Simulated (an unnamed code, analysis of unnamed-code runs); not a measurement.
# V_B in BP (F-43m), charge 0, part 2 of 2

How does the lattice of BP (F-43m) respond to V_B at charge 0, and which states lie at the filling edge? The model is a cell of 54 host atoms with 1 B taken out.

unnamed code; plane-wave PAW DFT, PBE; relaxation and single points of a defect supercell.

So far: Set-up; Relaxation, PBE.

**3. Levels and charges at this geometry**

Level of this step: plane-wave PAW DFT, PBE; single point of a neutral defect supercell on the structure relaxed with PBE; PAW set soft_1 (unnamed code).

Defect states can disperse in a cell of this size, so the energy is taken again at a 2×2×2 shifted mesh, on the relaxed structure. This run also reports how far each state near the gap is spread, and the spin density at the nuclei.

The sampling is now a 2×2×2 shifted mesh.

q0_M3.point/input.yaml reads:

```yaml
crystal:
  checkpoint: "../q0_M3.relax_smeared.run"
  host: checkpoint
basis:
  ecutwfc: 420
  xc_grid: 2
hamiltonian:
  xc: pbe
  pseudopotentials: { kind: paw, paw: { folder: soft_1 } }
kpoints:
  mp_grid: { grid: [2, 2, 2], shift: [0.5, 0.5, 0.5] }
magnetization:
  spin_polarized: true
  initial_magnetization: 3
  spin_locking: { lock_magnetization: hard }
scf:
  occupations: { method: fermi_dirac, width: 0.01 }
  max_iter: 100
output:
  forces: true
  eigenvalues: true
  charged_corrections:
    epsilon: 9.31
    static_epsilon: 9.42
    defect_position: [0.666667, 0.333333, 0.666667]
  eigenstates: { localisation: true }
  populations: true
  efg: {}
checkpoint:
  read: "../q0_M3.relax_smeared.run"
  write: "../q0_M3.point.run"
  compress: false
  write_wavefunctions: false
  write_every: 100000
```

On the command line:

```sh
$ dft run input.yaml --threads 4 --pin off --max-ram 7536MiB --backend cpu --events-out ev --progress --plain --runs-dir out
```

Numbers of over 12 decimals in the logs are rounded to 6 here.

The log of the run:

```text
[...]
Warning: the atoms were moved onto the symmetric positions of the space group found under crystal.symmetry.tolerance 1.0e-5 (fractional; [...]
Warning: at least one further symmetry operation maps every atom of the structure, as the run holds it, onto an atom to within 1.48e-5 (fractional), and is not used: to satisfy it, and what else the atoms miss by up to 2.00e-5, twice [...]
Warning: crystal.symmetry: narrowed to the stabiliser of the k-point mesh — unitary ops 2 → 1; [...]
Warning: checkpoint.read: the run can stay near the saved state's solution: 25 site(s) moved relative to the saved geometry (max |Δs| = 4.646e-6 fractional); [...]
crystal.checkpoint: the structure is that of <dir>, a `relax` run, at its step 5: its result, under pbe at a charge of 0 e; 53 atoms read, 0 with a starting moment; crystal.structure_sha256 for this input is
[...]
Crystal: 53 atoms, lattice volume = 635.029 Å³
Basis set: ecut = 420 eV, 12339 PW (Γ), exchange–correlation on 144×144×144 points (8 copies of the dense FFT grid, shifted against one another)
Bands: 161, of which v1, the nominal top of the filled ones, is band 107 counted from 1 (106 counted from 0)
Symmetry: 1 space group operations
k-points: 4 of 8 (time reversal used)
[...]
Starting moments: Σ|m| = 3 μB on 53 of 53 sites; this step starts from the density that it was given
[...]
iter 1 solved again at ethr=1.80e-4 eV; its pass at ethr=3.10e-3 eV (dr2=3.84e-1 eV) is discarded
[...]
SCF iter   7: F=-24475.584871 eV  HF=-24475.584871 eV  |F-HF|=1.08e-8  |Δ(HF+E_count)|=   5.21e-7  Δρ=1.00e-6 (↑1.00e-6 ↓9.86e-7)  dr2=2.68e-8  dr2_m=7.97e-10  M=3.000 μB ∫|m|=3.028 μB  ethr=4.69e-11  ⟨swp⟩=11.1  Hψ=6709  notcnv=0
SCF 1 converged in 7 iterations: F = -24475.584871 eV  dr2 = 2.68e-8
[...]
SCF converged after 7 iterations
Stability checked in part: among states of this total moment the steps that led to this state did not find it unstable. No probe was made; neither looks for a lower state of another moment (fixed_total_moment; see scf.lower_state_search)
Magnetization: 3.0000 μB (108.0000 up, 105.0000 down)
Absolute magnetization: 3.0287 μB (∫|ρ↑−ρ↓|, with the PAW one-centre terms)
[...]
Per-site moments (μB) at R_I (Å): [(0.000217432, 0.810526), (0.033673, 0.810458), (0.000397947, 0.810526), [... 50 left out ...]
Free energy (F): -24475.584871 eV
[...]
Internal energy: -24475.584871 eV  (E = F + TS)
E sigma→0 (E₀):  -24475.584871 eV
Fermi energy:    9.285794 (↑ 10.073331, ↓ 8.731138) eV
[...]
--- Forces (eV/Å), atoms counted from 1 ---
  atom   1  B      0.01673592     0.03989077     0.01667213
  atom   2  P     -0.00874052    -0.08434807    -0.00867028
  [... 2 atoms left out ...]
  atom   5  B     -0.01650465     0.04407489     0.09028652
  [... 3 atoms left out ...]
  atom   9  B     -0.01647777     0.08990373     0.04399460
  [... 12 atoms left out ...]
  atom  22  P      0.64110720     0.64091602     0.64057972
  [... 1 atom left out ...]
  atom  24  P     -0.60624231    -0.60641938     0.56568835
  [... 3 atoms left out ...]
  atom  28  P     -0.60637822     0.56615996    -0.60673888
  atom  29  B     -0.07837396    -0.02319032    -0.02314171
  [... 7 atoms left out ...]
  atom  37  B      0.09018092     0.04353042    -0.01592729
  [... 2 atoms left out ...]
  atom  40  P      0.56650038    -0.60670010    -0.60720396
  atom  41  B     -0.02299899    -0.07814338    -0.02296604
  [... 3 atoms left out ...]
  atom  45  B     -0.02292163    -0.02299974    -0.07797416
  [... 8 atoms left out ...]
  max |Σ_I F_I| component: 1.01e-5 eV/Å
--- PAW observables at the nuclei: V_zz in 10²¹ V/m², potentials from the cell's mean, atoms counted from 1 ---
  [... 8 lines on atoms farther from the defect left out ...]
  atom   5  B  V_zz =    -0.087575   η = 0.6198   by run symmetry: allowed
            electrostatic potential = -325.809746 V   contact ρ = 486.483350 e/Å³   contact ρ_s (e/Å³): all electrons +0.028738, valence +0.039995
  [... 6 lines on atoms farther from the defect left out ...]
  atom   9  B  V_zz =    -0.087589   η = 0.6181   by run symmetry: allowed
[...]
atom  22  P  V_zz =    +0.934090   η = 0.0004   by run symmetry: allowed
[...]
atom  24  P  V_zz =    +1.364295   η = 0.1714   by run symmetry: allowed
[...]
atom  28  P  V_zz =    +1.365011   η = 0.1714   by run symmetry: allowed
[...]
atom  29  B  V_zz =    +0.128408   η = 0.5334   by run symmetry: allowed
[...]
atom  37  B  V_zz =    -0.087567   η = 0.6173   by run symmetry: allowed
[...]
atom  40  P  V_zz =    +1.365763   η = 0.1713   by run symmetry: allowed
[...]
atom  41  B  V_zz =    +0.128337   η = 0.5337   by run symmetry: allowed
[...]
atom  45  B  V_zz =    +0.128315   η = 0.5340   by run symmetry: allowed
[...]
--- Band table (eV; the first three rows and the last of 8) ---
[...]
[... further k-points left out ...]
--- Löwdin populations: 53 sites ---
  site symbol       q [e]    m [muB]
     0      B      3.6319     0.0001
     1      P      4.2848     0.0619
  [... 2 atoms left out ...]
     4      B      3.6348     0.0209
  [... 3 atoms left out ...]
     8      B      3.6348     0.0209
  [... 12 atoms left out ...]
    21      P      4.5111     0.5128
  [... 1 atom left out ...]
    23      P      4.4961     0.5396
  [... 3 atoms left out ...]
    27      P      4.4960     0.5396
    28      B      3.6336     0.0238
  [... 7 atoms left out ...]
    36      B      3.6348     0.0209
  [... 2 atoms left out ...]
    39      P      4.4960     0.5396
    40      B      3.6336     0.0238
  [... 3 atoms left out ...]
    44      B      3.6336     0.0238
  [... 8 atoms left out ...]
  spilling = 0.008060 (of n_electrons = 213.000000)
```

It took 1.7 min on 4 threads of Arm Neoverse N1, shared host; peak memory 2.4 GiB.

Reading the cycles: dr2 is the Hartree energy of the density residual (eV), the measure of convergence; HF is the Harris–Foulkes estimate of the energy, which meets the free energy F at convergence.

Under PBE at a 2×2×2 shifted mesh the largest force component on this structure is 0.64 eV/Å, so it isn't at rest in these settings.

From eigenstates.tsv, first k-point; energies on the run's zero. The participation number counts the atoms that a state is spread over, of 53; bands count from 0.

```tsv
spin	band	energy (eV)	occupation	participation	largest share on	share
down	99	7.527	1.00	44.0	B5	0.03
down	100	7.738	1.00	46.1	B21	0.03
down	101	7.738	1.00	46.1	B21	0.03
down	102	7.794	1.00	44.5	P47	0.03
down	103	8.446	1.00	44.7	B19	0.03
down	104	8.446	1.00	44.7	P40	0.03
down	105	9.637	0.00	6.6	P22	0.36
down	106	10.132	0.00	10.5	P24	0.25
down	107	10.132	0.00	10.5	P40	0.25
down	108	10.757	0.00	49.5	P14	0.03
down	109	10.764	0.00	47.3	P24	0.05
up	102	7.729	1.00	41.5	P22	0.04
up	103	8.351	1.00	40.9	P24	0.05
up	104	8.351	1.00	40.9	P40	0.05
up	105	9.030	1.00	7.0	P22	0.35
up	106	9.551	1.00	10.2	P24	0.25
up	107	9.551	1.00	10.2	P40	0.25
up	108	10.692	0.00	50.7	P18	0.03
up	109	10.693	0.00	50.6	P24	0.03
up	110	10.693	0.00	50.6	P44	0.03
up	111	10.956	0.00	45.3	P51	0.03
up	112	10.956	0.00	45.3	P36	0.03
```

Under PBE at the first k-point of a 2×2×2 shifted mesh, the highest filled state is spin up, spread over 10 of 53 atoms, and the lowest empty one, 0.09 eV above it, is spin down, spread over 7 of 53 atoms.

Löwdin populations of the atoms near the centre, and their excess over far atoms of the same element, which can also hold differences between inequivalent host sites (the log counts sites from 0):

```tsv
atom	distance from the centre (Å)	electrons	excess
P22	2.14	4.511	0.216
P40	2.15	4.496	0.201
P24	2.15	4.496	0.201
P28	2.15	4.496	0.201
B41	3.22	3.634	0.002
B45	3.22	3.634	0.002
B29	3.22	3.634	0.002
B5	3.22	3.635	0.003
```

The largest moments in the atoms' spheres: P28 0.17, P40 0.17, P24 0.17, P22 0.17, P4 0.03, P34 0.03 μB.

Contact couplings A = (2/3) μ0 ge μB gN μN ρs / (2S h), for each element's most abundant magnetic isotope:

```tsv
atom	isotope	distance from the centre (Å)	contact spin density (e/Å³)	A (MHz)
P22	31P	2.14	1.60	142.8
P24	31P	2.15	1.54	137.4
P28	31P	2.15	1.54	137.4
P40	31P	2.15	1.54	137.3
P16	31P	4.96	0.536	48.0
P2	31P	4.96	0.536	48.0
P32	31P	4.96	0.536	48.0
P4	31P	4.95	0.508	45.4
P34	31P	4.95	0.508	45.4
P20	31P	4.95	0.507	45.4
```

From the caveats of place-levels on the PBE run of this state at a 2×2×2 shifted mesh, each cut to its opening words:

- charge 0 (3 μB): its moments are held at its close (magnetization.spin_locking), by a field of 0.266 eV a Bohr magneton, and its energy and levels are of the state that this [...]

**4. What came out**

```json
{
  "charge": "0",
  "total moment": "3.00 μB, locked in the input",
  "energy over the lowest state of this charge, uncorrected": "0.50 eV",
  "energy gained in the first finished relaxation of this state as set up": "1.70 eV, from the randomly displaced start",
  "largest displacement from the ideal sites": "0.18 Å",
  "atoms nearest to the centre": "P 2.14, P 2.15, P 2.15, P 2.15, B 3.22, B 3.22, B 3.22, B 3.22, B 3.23, B 3.23, B 3.23, B 3.23, B 3.23, B 3.23 Å",
  "highest filled state at the first k-point": "spin up, spread over 10 of 53 atoms",
  "lowest empty state at the first k-point": "0.09 eV above it, spin down, spread over 7 of 53 atoms"
}
```

In words: At charge 0 the cell relaxes by 1.70 eV from its start (a figure that depends in part on that start) in its first finished relaxation; after the last one (PBE) atoms stand up to 0.18 Å from the ideal sites; at the first k-point the highest filled state is spread over 10 of 53 atoms and the lowest empty one lies 0.09 eV above it. place-levels (PBE) holds charge 0 at 1 μB (lowest) and 3 μB (0.50 eV over the lowest), and puts (0/−1) at 1.23 eV above the valence top, with a gap of 1.25 eV. Another run of this charge, with another spin or start, lies 0.50 eV lower under PBE at a 2×2×2 shifted mesh, so this is not the ground state. The energy fell by 1.698 eV from the randomly displaced start; against the sites as typed, P40 ends farthest off, by 0.18 Å, once the mean shift is taken out. What this leaves open: PBE makes the gap too small and tends to spread out bound carriers; force components of up to 0.64 eV/Å remain in a run at the final settings.

[Logs are printed without paths, hosts, clocks, repeated set-up lines and the standing remarks that a program may print on its own settings, such as how far it seeks lower states.]

[Hosts, paths, dates, database ids (printed as entryN), source tags and the programs' standing remarks are cut or masked in the printed files.]

[A defect's name tells the site on which it was built; relaxed atoms can leave that site.]

[For some hosts the program warned that the k-mesh of the response run may be too coarse for force constants and the static dielectric constant; such warnings are not shown here.]
